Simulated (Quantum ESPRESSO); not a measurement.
## Near-edge structure at the Te K edge of InTe (Pm-3m)

Aim: the near-edge shape at the Te K edge of InTe (Pm-3m), and what the core hole does to it.

Calculated with Quantum ESPRESSO 7.5; X-ray absorption near-edge structure, plane-wave PAW LDA, one-electron final states by a Lanczos continued fraction.

## Step 1: Set-up

The structure is cubic, space group Pm-3m (No. 221). The conventional cell has a = 3.610 Å, b = 3.610 Å, c = 3.610 Å, α = 90.00°, β = 90.00°, γ = 90.00°. Te has 8 In at 3.13 Å nearest. Nearest to In lie 8 Te at 3.13 Å. Farther neighbours and most contacts between anions are not listed.

As a file:

```cif
data_structure
_symmetry_space_group_name_H-M 'Pm-3m'
_symmetry_Int_Tables_number 221
_cell_length_a 3.6100
_cell_length_b 3.6100
_cell_length_c 3.6100
_cell_angle_alpha 90.000
_cell_angle_beta 90.000
_cell_angle_gamma 90.000
_cell_volume 47.05
loop_
_atom_site_label
_atom_site_type_symbol
_atom_site_symmetry_multiplicity
_atom_site_Wyckoff_symbol
_atom_site_fract_x
_atom_site_fract_y
_atom_site_fract_z
_atom_site_occupancy
Te1 Te 1 b 0.50000 0.50000 0.50000 1
In1 In 1 a 0.00000 0.00000 0.00000 1
```

## Step 2: Ground state of the crystal

The ground state comes first: it tells whether the system has a gap, which decides how the excited electron is treated.

The PAW data sets are made with ld1.x, with reconstruction data.

The input, scf.in:

```
&control
   calculation='scf', prefix='x', pseudo_dir='../pp', outdir='tmp', tprnfor=.true.
/
&system
   ibrav=0, nat=2, ntyp=2, nbnd=14
   ecutwfc=41, ecutrho=240
   occupations='smearing', smearing='mv', degauss=0.015
/
&electrons
   conv_thr=2.0e-08, electron_maxstep=120
   mixing_beta=0.5
/
ATOMIC_SPECIES
Te3 1.0 Te.lda-n-kjpaw.UPF
In 1.0 In.lda-dn-kjpaw.UPF
CELL_PARAMETERS angstrom
  3.61000000 0.00000000 0.00000000
  0.00000000 3.61000000 0.00000000
  0.00000000 0.00000000 3.61000000
ATOMIC_POSITIONS crystal
Te3  0.50000000 0.50000000 0.50000000
In   0.00000000 0.00000000 0.00000000
K_POINTS automatic
7 7 7 0 0 0
```

Command:

```bash
$ OMP_NUM_THREADS=1 mpirun --oversubscribe --bind-to none -np 4 pw.x -nk 4 -in scf.in > scf.out
```

What it wrote:

```text
     [... banner and references ...]
using ibrav=0 with symmetry is DISCOURAGED, use correct ibrav instead

     G-vector sticks info
     --------------------

     Using Slab Decomposition

     bravais-lattice index     =            0
     lattice parameter (alat)  =       6.8219  a.u.
     unit-cell volume          =     317.4813 (a.u.)^3
     number of atoms/cell      =            2
     number of atomic types    =            2
     number of electrons       =        19.00
     number of Kohn-Sham states=           14
     kinetic-energy cutoff     =      41.0000  Ry
     charge density cutoff     =     240.0000  Ry
     scf convergence threshold =      2.0E-08
     mixing beta               =       0.5000
     number of iterations used =            8  plain     mixing
     Exchange-correlation= SLA  PZ   NOGX NOGC
                           (   1   1   0   0   0   0   0)

     celldm(1)=   6.821911  celldm(2)=   0.000000  celldm(3)=   0.000000
     celldm(4)=   0.000000  celldm(5)=   0.000000  celldm(6)=   0.000000

     crystal axes: (cart. coord. in units of alat)
               a(1) = (   1.000000   0.000000   0.000000 )
               a(2) = (   0.000000   1.000000   0.000000 )
               a(3) = (   0.000000   0.000000   1.000000 )

     reciprocal axes: (cart. coord. in units 2 pi/alat)
               b(1) = (  1.000000  0.000000  0.000000 )
               b(2) = (  0.000000  1.000000  0.000000 )
               b(3) = (  0.000000  0.000000  1.000000 )

     PseudoPot. #1 for Te:     Pseudo is Projector augmented-wave + core cor, Zval =  6.0

     PseudoPot. #2 for In:     Pseudo is Projector augmented-wave + core cor, Zval = 13.0

     atomic species   valence    mass     pseudopotential
     Te3               6.00     1.00000     Te( 1.00)
     In               13.00     1.00000     In( 1.00)

     48 Sym. Ops., with inversion, found

   Cartesian axes

     site n.     atom                  positions (alat units)
         1        Te3    tau(   1) = (   0.5000000   0.5000000   0.5000000  )
         2        In     tau(   2) = (   0.0000000   0.0000000   0.0000000  )

     number of k points=    20  Marzari-Vanderbilt smearing, width (Ry)=  0.0150
                       cart. coord. in units 2pi/alat
        k(    1) = (   0.0000000   0.0000000   0.0000000), wk =   0.0058309
        k(    2) = (   0.0000000   0.0000000   0.1428571), wk =   0.0349854
        k(    3) = (   0.0000000   0.0000000   0.2857143), wk =   0.0349854
        k(    4) = (   0.0000000   0.0000000   0.4285714), wk =   0.0349854
        k(    5) = (   0.0000000   0.1428571   0.1428571), wk =   0.0699708
[...]
k(   18) = (   0.2857143   0.2857143   0.4285714), wk =   0.1399417
        k(   19) = (   0.2857143   0.4285714   0.4285714), wk =   0.1399417
        k(   20) = (   0.4285714   0.4285714   0.4285714), wk =   0.0466472

     Dense  grid:    19933 G-vectors     FFT dimensions: (  36,  36,  36)

     Smooth grid:    11123 G-vectors     FFT dimensions: (  27,  27,  27)

     Initial potential from superposition of free atoms

     starting charge      18.9971, renormalised to      19.0000
     Starting wfcs are   13 randomized atomic wfcs +    1 random wfcs
     Checking if some PAW data can be deallocated...

     per-process dynamical memory:    35.2 Mb

     Self-consistent Calculation

     iteration #  1     ecut=    41.00 Ry     beta= 0.50
     Davidson diagonalization with overlap
     ethr =  1.00E-02,  avg # of iterations =  4.6

     Threshold (ethr) on eigenvalues was too large:
     Diagonalizing with lowered threshold

     Davidson diagonalization with overlap
     ethr =  9.55E-05,  avg # of iterations =  4.7

     total energy              =    -751.60208519 Ry
     estimated scf accuracy    <       0.01774682 Ry

     iteration #  2     ecut=    41.00 Ry     beta= 0.50
     Davidson diagonalization with overlap
     ethr =  9.34E-05,  avg # of iterations =  2.0

     total energy              =    -751.60616850 Ry
     estimated scf accuracy    <       0.00188525 Ry

     iteration #  3     ecut=    41.00 Ry     beta= 0.50
     Davidson diagonalization with overlap
     ethr =  9.92E-06,  avg # of iterations =  2.0

     total energy              =    -751.60640189 Ry
     estimated scf accuracy    <       0.00025088 Ry

     iteration #  4     ecut=    41.00 Ry     beta= 0.50
     Davidson diagonalization with overlap
     ethr =  1.32E-06,  avg # of iterations =  2.4

     total energy              =    -751.60641756 Ry
     estimated scf accuracy    <       0.00000901 Ry

     iteration #  5     ecut=    41.00 Ry     beta= 0.50
     Davidson diagonalization with overlap
     ethr =  4.74E-08,  avg # of iterations =  3.2

     total energy              =    -751.60642135 Ry
     estimated scf accuracy    <       0.00000054 Ry

     iteration #  6     ecut=    41.00 Ry     beta= 0.50
     Davidson diagonalization with overlap
     ethr =  2.86E-09,  avg # of iterations =  2.5

     total energy              =    -751.60642143 Ry
     estimated scf accuracy    <       0.00000004 Ry

     iteration #  7     ecut=    41.00 Ry     beta= 0.50
     Davidson diagonalization with overlap
     ethr =  2.34E-10,  avg # of iterations =  3.1

     End of self-consistent calculation

          k = 0.0000 0.0000 0.0000 (  1365 PWs)   bands (ev):

    -3.8230  -3.8230  -3.6390  -3.6390  -3.6390  -2.8237   8.1416   9.1090
     9.1090   9.1090  14.7624  14.7624  19.5361  19.5361

          k = 0.0000 0.0000 0.1429 (  1382 PWs)   bands (ev):

    -3.8203  -3.7939  -3.6543  -3.6543  -3.6380  -2.6245   6.4639   9.3503
     9.3503  10.0498  14.9281  16.0105  18.4859  18.4860

          k = 0.0000 0.0000 0.2857 (  1410 PWs)   bands (ev):

    -3.8143  -3.7304  -3.6885  -3.6885  -3.6358  -2.0737   4.3515  10.0109
    10.0109  10.9925  15.4061  15.7409  16.5278  16.5278

          k = 0.0000 0.0000 0.4286 (  1414 PWs)   bands (ev):

    -3.8094  -3.7156  -3.7156  -3.6802  -3.6341  -1.4356   2.8634  10.7802
    10.7802  12.1468  13.8303  14.9972  14.9972  16.0375

          k = 0.0000 0.1429 0.1429 (  1404 PWs)   bands (ev):

    -3.8049  -3.7765  -3.6838  -3.6558  -3.6495  -2.4118   6.1617   7.9344
     9.5779  11.3326  15.5509  16.5511  16.5542  18.0002

[...]
k = 0.2857 0.2857 0.4286 (  1408 PWs)   bands (ev):

    -3.8560  -3.7774  -3.7383  -3.6512  -3.5937   0.0037   4.7185   7.0351
     8.2003   9.3776  11.4789  13.6581  15.6629  21.7734

          k = 0.2857 0.4286 0.4286 (  1415 PWs)   bands (ev):

    -3.8778  -3.7761  -3.7714  -3.6208  -3.5580   0.4282   5.6422   6.3394
     8.0562   8.4962  11.6639  12.3245  13.7849  22.6407

          k = 0.4286 0.4286 0.4286 (  1415 PWs)   bands (ev):

    -3.8343  -3.8136  -3.8136  -3.5563  -3.5563   0.6922   6.6366   7.3717
     7.3717   8.4530  10.4376  10.4376  11.7329  26.5050

     the Fermi energy is    11.0176 ev

!    total energy              =    -751.60642145 Ry
     total all-electron energy =    -25331.095782 Ry
     estimated scf accuracy    <          3.5E-09 Ry
     smearing contrib. (-TS)   =      -0.00043106 Ry
     internal energy E=F+TS    =    -751.60599039 Ry

     The total energy is F=E-TS. E is the sum of the following terms:
     one-electron contribution =     -32.81319635 Ry
     hartree contribution      =      33.42999315 Ry
     xc contribution           =     -62.30173909 Ry
     ewald contribution        =    -103.59970434 Ry
     one-center paw contrib.   =    -586.32134376 Ry

     convergence has been achieved in   7 iterations

     Forces acting on atoms (cartesian axes, Ry/au):

     atom    1 type  1   force =     0.00000000    0.00000000    0.00000000
     atom    2 type  2   force =     0.00000000    0.00000000    0.00000000

     Total force =     0.000000     Total SCF correction =     0.000000

     XML data file, charge density, pseudopotentials, collected wavefunctions

=------------------------------------------------------------------------------=
   JOB DONE.
=------------------------------------------------------------------------------=
```

Elapsed: 2.5 s, on 4 MPI ranks of Arm Neoverse V2, shared host; peak memory 0.07 GiB; 9.8 s of CPU time.

Absorbing atoms carry a label of their own (element plus a letter or digit), as the spectrum program needs them as separate species.

The mesh shows no gap, so the system is treated as a metal and the core electron is put at the Fermi level (neutral cell).

## Step 3: Spectrum without a core hole, Te atom 1

Without a hole the spectrum is the empty density of states of the right symmetry on the absorber, weighted by matrix elements. It needs only the small cell and serves as the baseline.

The absorber has 8 In at 3.13 Å (cubic, site symmetry m-3m).

The input, xspectra.in:

```
&input_xspectra
   calculation='xanes_dipole', edge='K'
   prefix='x', outdir='tmp', xiabs=1, xe0=11.0176
   xonly_plot=.false., x_save_file='xanes.sav'
   xniter=3000, xcheck_conv=20, xerror=0.005
   xcoordcrys=.false., xepsilon(1)=1, xepsilon(2)=0, xepsilon(3)=0
/
&plot
   xnepoint=501, xemin=-10, xemax=70, terminator=.true., cut_occ_states=.true.
   xgamma=0.4
/
&pseudos
   filecore='../Te.wfc'
/
&cut_occ
   cut_desmooth=0.1, cut_stepl=0.05, cut_stepu=0.05, cut_ierror=1e-5
/
7 7 7 0 0 0
```

Command:

```bash
$ OMP_NUM_THREADS=1 mpirun --oversubscribe --bind-to none -np 4 xspectra.x -nk 4 -in xspectra.in > xspectra.out
```

What it wrote:

```text
     [... banner and references ...]
Reading input_file

     calculation: xanes_dipole

     xepsilon  [cartesian coordinates]:   1.000000   0.000000   0.000000

     xonly_plot: FALSE
        => complete calculation: Lanczos + spectrum plot

     filecore (core-wavefunction file): ../Te.wfc

     main plot parameters:
        cut_occ_states: TRUE
        gamma_mode:  constant
        -> using xgamma [eV]:  0.40
        xemin [eV]: -10.00
        xemax [eV]:  70.00
        xnepoint:  501
        xe0 [eV]:  11.017600 (energy zero read in input file)

[...]
x_save_file name:
     ->  xanes.sav
     x_save_file version:  2

     ... End STEP 1 ...

     ... Begin STEP 2 ...

     The spectrum is calculated using the following parameters:
        xe0 [eV]:   11.0176
        the occupied states are elimintate from the spectrum
        xemin [eV]: -10.00
        xemax [eV]:  70.00
        xnepoint:  501
        constant broadening parameter [eV]:    0.400
        Core level energy [eV]: -0.3181E+05
         (from electron binding energy of neutral atoms in X-ray data booklet)

     Cross-section successfully written in xanes.dat

     ... End STEP 2 ...

                                END JOB XSpectra
```

Wall time 19 s (4 MPI ranks); peak memory 0.07 GiB.

The core hole lives too briefly for so narrow a line (tabulated full width 9.9 eV). The run keeps xgamma small, and the tables are broadened afterwards: Lorentzian half width 4.95 eV (not a setting of the program: the run's 0.4 eV curve was folded afterwards with a further Lorentzian).

The Te K spectrum, Te atom 1, no core hole (energy from the energy zero of the input (xe0, at the border of filled and empty states); intensity scaled to a mean of 1 over the first 20 eV; folded afterwards to Lorentzian half width 4.95 eV; the points at xe0, where the cut of filled states can leave a spike, are interpolated):

| E (eV) | intensity |
| --- | --- |
| -2.0 | 0.54 |
| -1.5 | 0.58 |
| -1.0 | 0.62 |
| -0.5 | 0.67 |
| 0.0 | 0.71 |
| 0.5 | 0.75 |
| 1.0 | 0.79 |
| 1.5 | 0.83 |
| 2.0 | 0.87 |
| 2.5 | 0.90 |
| 3.0 | 0.92 |
| 3.5 | 0.95 |
| 4.0 | 0.97 |
| 4.5 | 0.98 |
| 5.0 | 1.00 |
| 5.5 | 1.00 |
| 6.0 | 1.01 |
| 6.5 | 1.01 |
| 7.0 | 1.01 |
| 7.5 | 1.01 |
| 8.0 | 1.00 |
| 8.5 | 1.00 |
| 9.0 | 1.00 |
| 9.5 | 1.00 |
| 10.0 | 1.00 |
| 10.5 | 1.01 |
| 11.0 | 1.01 |
| 11.5 | 1.02 |
| 12.0 | 1.02 |
| 12.5 | 1.03 |
| 13.0 | 1.03 |
| 13.5 | 1.04 |
| 14.0 | 1.05 |
| 14.5 | 1.05 |
| 15.0 | 1.06 |
| 15.5 | 1.06 |
| 16.0 | 1.06 |
| 16.5 | 1.07 |
| 17.0 | 1.08 |
| 17.5 | 1.08 |
| 18.0 | 1.09 |
| 18.5 | 1.10 |
| 19.0 | 1.11 |
| 19.5 | 1.11 |
| 20.0 | 1.12 |
| 20.5 | 1.13 |
| 21.0 | 1.14 |
| 21.5 | 1.16 |
| 22.0 | 1.17 |
| 22.5 | 1.18 |
| 23.0 | 1.19 |
| 23.5 | 1.20 |
| 24.0 | 1.21 |
| 24.5 | 1.22 |
| 25.0 | 1.23 |
| 25.5 | 1.23 |
| 26.0 | 1.24 |
| 26.5 | 1.24 |
| 27.0 | 1.24 |
| 27.5 | 1.24 |
| 28.0 | 1.24 |
| 28.5 | 1.23 |
| 29.0 | 1.22 |
| 29.5 | 1.21 |
| 30.0 | 1.20 |
| 30.5 | 1.19 |
| 31.0 | 1.18 |
| 31.5 | 1.17 |
| 32.0 | 1.16 |

Main maxima below 30 eV (height): 26.8 eV (1.24). A K edge sees empty p states on the absorber.

## Step 4: Supercell without a hole, the energy reference

The photon energy needs a difference of total energies, so the cell and mesh of the coming hole run are first run without a hole.

The input, scf.in:

```
&control
   calculation='scf', prefix='x', pseudo_dir='../pp', outdir='tmp', tprnfor=.true.
/
&system
   ibrav=0, nat=8, ntyp=2, nbnd=47
   ecutwfc=41, ecutrho=240
   occupations='smearing', smearing='mv', degauss=0.015
/
&electrons
   conv_thr=8.0e-08, electron_maxstep=120
   mixing_beta=0.5
/
ATOMIC_SPECIES
Te 1.0 Te.lda-n-kjpaw.UPF
In 1.0 In.lda-dn-kjpaw.UPF
CELL_PARAMETERS angstrom
  3.61000000 3.61000000 3.61000000
  -3.61000000 3.61000000 -3.61000000
  -3.61000000 -3.61000000 3.61000000
ATOMIC_POSITIONS crystal
Te   0.50000000 0.00000000 0.00000000
Te   0.50000000 0.50000000 0.50000000
Te   0.00000000 0.00000000 0.50000000
Te   0.00000000 0.50000000 0.00000000
In   0.00000000 0.00000000 0.00000000
In   0.00000000 0.50000000 0.50000000
In   0.50000000 0.00000000 0.50000000
In   0.50000000 0.50000000 0.00000000
K_POINTS automatic
5 5 5 0 0 0
```

Command:

```bash
$ OMP_NUM_THREADS=1 mpirun --oversubscribe --bind-to none -np 4 pw.x -nk 4 -in scf.in > scf.out
```

What it wrote:

```text
     [... banner and references ...]
[banner, memory and clock lines left out]
Found identity + (  0.0000 -0.5000 -0.5000) symmetry
     This is a supercell, fractional translations are disabled
     using ibrav=0 with symmetry is DISCOURAGED, use correct ibrav instead

     G-vector sticks info

     bravais-lattice index     =            0
     lattice parameter (alat)  =      11.8159  a.u.
     unit-cell volume          =    1269.9254 (a.u.)^3
[...]
atom    1 type  1   force =    -0.00000000    0.00000000   -0.00000000
     atom    2 type  1   force =     0.00000000   -0.00000000   -0.00000000
     atom    3 type  1   force =     0.00000000   -0.00000000    0.00000000
[...]
atom    7 type  2   force =    -0.00000000   -0.00000000   -0.00000000
     atom    8 type  2   force =     0.00000000    0.00000000   -0.00000000

     Total force =     0.000000     Total SCF correction =     0.000000

     XML data file, charge density, pseudopotentials, collected wavefunctions
[key lines of the parts left out:]
!    total energy              =   -3006.41688318 Ry
the Fermi energy is    10.7818 ev
convergence has been achieved in   7 iterations
```

Elapsed: 18 s, on 4 MPI ranks; peak memory 0.17 GiB; 71 s of CPU time.

Reference energy: -1378588.343 eV with the cores included.

## Step 5: The atom with a core hole

The final state has one core electron fewer, so a PAW data set is made for an atom with that hole.

The input, Te.lda-n-kjpaw-1sch.ld1.in:

```
&input
   title='Te', zed=52., rel=1, iswitch=3, dft='PZ',
   config='1s1 2s2 2p6 3s2 3p6 3d10 4s2 4p6 5s2 5p5 4d10 5d-1'
/
&inputp
   file_pseudopw='Te.lda-n-kjpaw-1sch.UPF', author='',
   lpaw=.true.,
   pseudotype=3,
   lloc=-1,
   rcloc=2.1,
   which_augfun='PSQ',
   rmatch_augfun_nc=.true.,
   nlcc=.true.,
   new_core_ps=.true.,
   rcore=1.8,
   tm=.true.,
   zval=7,
   lgipaw_reconstruction=.true., use_paw_as_gipaw=.true.
/
6
5S  1  0  2.00  0.00  1.70  2.10  0.0
5S  1  0  0.00  6.30  1.70  2.10  0.0
5P  2  1  5.00  0.00  1.60  2.30  0.0
5P  2  1  0.00  6.30  1.60  2.30  0.0
5D  3  2  0.00  0.50  1.60  2.40  0.0
5D  3  2  0.00  4.30  1.60  2.40  0.0
```

Command:

```bash
$ ld1.x < Te.lda-n-kjpaw-1sch.ld1.in > Te.lda-n-kjpaw-1sch.ld1.out
```

What it wrote:

```text
     [... banner and references ...]
PAW data will be used for GIPAW calculation
     --------------------------- All-electron run ----------------------------

     Te
     scalar relativistic calculation

     atomic number is 52.00
     dft =PZ   lsd =0 sic =0 latt =0  beta=0.20 tr2=1.0E-14
     Exchange-correlation= PZ
                           (   1   1   0   0   0   0   0)
     mesh =1245 r(mesh) =  99.36066 a.u. xmin = -7.00 dx = 0.01250
     1 Ry =  13.60569312 eV, c = 137.03599908

     n l     nl                  e(Ry)          e(Ha)          e(eV)
     1 0     1S 1( 1.00)     -2372.8521     -1186.4260    -32284.2974
     2 0     2S 1( 2.00)      -369.6346      -184.8173     -5029.1347
     2 1     2P 1( 6.00)      -335.4173      -167.7087     -4563.5853
[...]
3 2     3D 1(10.00)       -44.6601       -22.3300      -607.6312
[...]
4 2     4D 1(10.00)        -3.7223        -1.8612       -50.6448

     final scf error:  8.4E-15 reached in  36 iterations

     Etot =  -11231.908482 Ry,   -5615.954241 Ha, -152817.899992 eV

     Ekin =   11675.575798 Ry,    5837.787899 Ha,  158854.301335 eV
     Encl =  -27708.580174 Ry,  -13854.290087 Ha, -376994.438721 eV
     Eh   =    5108.760416 Ry,    2554.380208 Ha,   69508.226464 eV
     Exc  =    -307.664522 Ry,    -153.832261 Ha,   -4185.989069 eV

     normalization and overlap integrals

     s(1S/1S) =  1.000000  <r> =   0.0277  <r2> =    0.0010  r(max) =   0.0178
     s(1S/2S) = -0.014668
     s(1S/3S) = -0.006196
     s(1S/4S) = -0.002848
[...]
s(2S/2S) =  1.000000  <r> =   0.1183  <r2> =    0.0165  r(max) =   0.1001
[...]
s(2P/2P) =  1.000000  <r> =   0.1028  <r2> =    0.0129  r(max) =   0.0800
[...]
Ekin =   11675.575798 Ry,    5837.787899 Ha,  158854.301335 eV
     Encl =  -27708.580174 Ry,  -13854.290087 Ha, -376994.438721 eV
     Eh   =    5108.760416 Ry,    2554.380208 Ha,   69508.226464 eV
     Exc  =    -307.664522 Ry,    -153.832261 Ha,   -4185.989069 eV

     normalization and overlap integrals

[...]
s(3S/5S) = -0.000410
[...]
s(3P/5P) = -0.000291
     s(3D/3D) =  1.000000  <r> =   0.2886  <r2> =    0.0986  r(max) =   0.2314
     s(3D/4D) = -0.000675
     s(4S/4S) =  1.000000  <r> =   0.7447  <r2> =    0.6270  r(max) =   0.6864
     s(4S/5S) = -0.000262
     s(4P/4P) =  1.000000  <r> =   0.7931  <r2> =    0.7173  r(max) =   0.7127
     s(4P/5P) = -0.000186
     s(5S/5S) =  1.000000  <r> =   1.9717  <r2> =    4.4131  r(max) =   1.7096
     s(5P/5P) =  1.000000  <r> =   2.4696  <r2> =    7.0607  r(max) =   2.0112
     s(4D/4D) =  1.000000  <r> =   0.9211  <r2> =    0.9944  r(max) =   0.7778

     ------------------------ End of All-electron run ------------------------

     ---------------------- Testing the pseudopotential ----------------------

     Te
     scalar relativistic calculation

     atomic number is 52.00   valence charge is  7.00
     dft = SLA  PZ   NOGX NOGC   lsd =0 sic =0 latt =0  beta=0.20 tr2=1.0E-14
     mesh =1245 r(mesh) =  99.36066 xmin = -7.00 dx = 0.01250

     n l     nl             e AE (Ry)        e PS (Ry)    De AE-PS (Ry)
     1 0     5S   1( 2.00)       -1.27736       -1.27736        0.00000
     2 1     5P   1( 5.00)       -0.53385       -0.53385        0.00000

     eps = 2.3E-15  iter =  3

     Etot =  -11231.908482 Ry,   -5615.954241 Ha, -152817.899992 eV
     Etotps =  -324.376482 Ry,    -162.188241 Ha,   -4413.366876 eV

     Ekin =      45.776889 Ry,      22.888445 Ha,     622.826307 eV
     Encl =     -81.548519 Ry,     -40.774259 Ha,   -1109.524122 eV
     Ehrt =      19.059666 Ry,       9.529833 Ha,     259.319963 eV
     Ecxc =    -307.664519 Ry,    -153.832259 Ha,   -4185.989024 eV
     (Ecc =      -9.540260 Ry,      -4.770130 Ha,    -129.801850 eV)

     ---------------------- End of pseudopotential test ----------------------
```

It took 0.77 s on 1 MPI rank; peak memory 0.13 GiB.

Removing the core electron and adding it to the valence shell costs the free atom 31916.1 eV.

(Continued in part 2 of 4.)

[Banner, clock and machine lines of the logs are left out without a mark of their own.]

[Logs are printed without paths, hosts, clocks, repeated set-up lines and the standing remarks that a program may print on its own settings, such as how far it seeks lower states.]

[Hosts, paths, dates, database ids (printed as entryN), source tags and the programs' standing remarks are cut or masked in the printed files.]

[Lists of maxima count a maximum above −3 eV only where it reaches 4 % of the highest in the window and stands out from its surroundings by 2 % of it (1.5 % where it reaches 55 %); shoulders and weaker maxima are passed over, and of the rest the first, up to two pre-edge ones and the few strongest are named.]
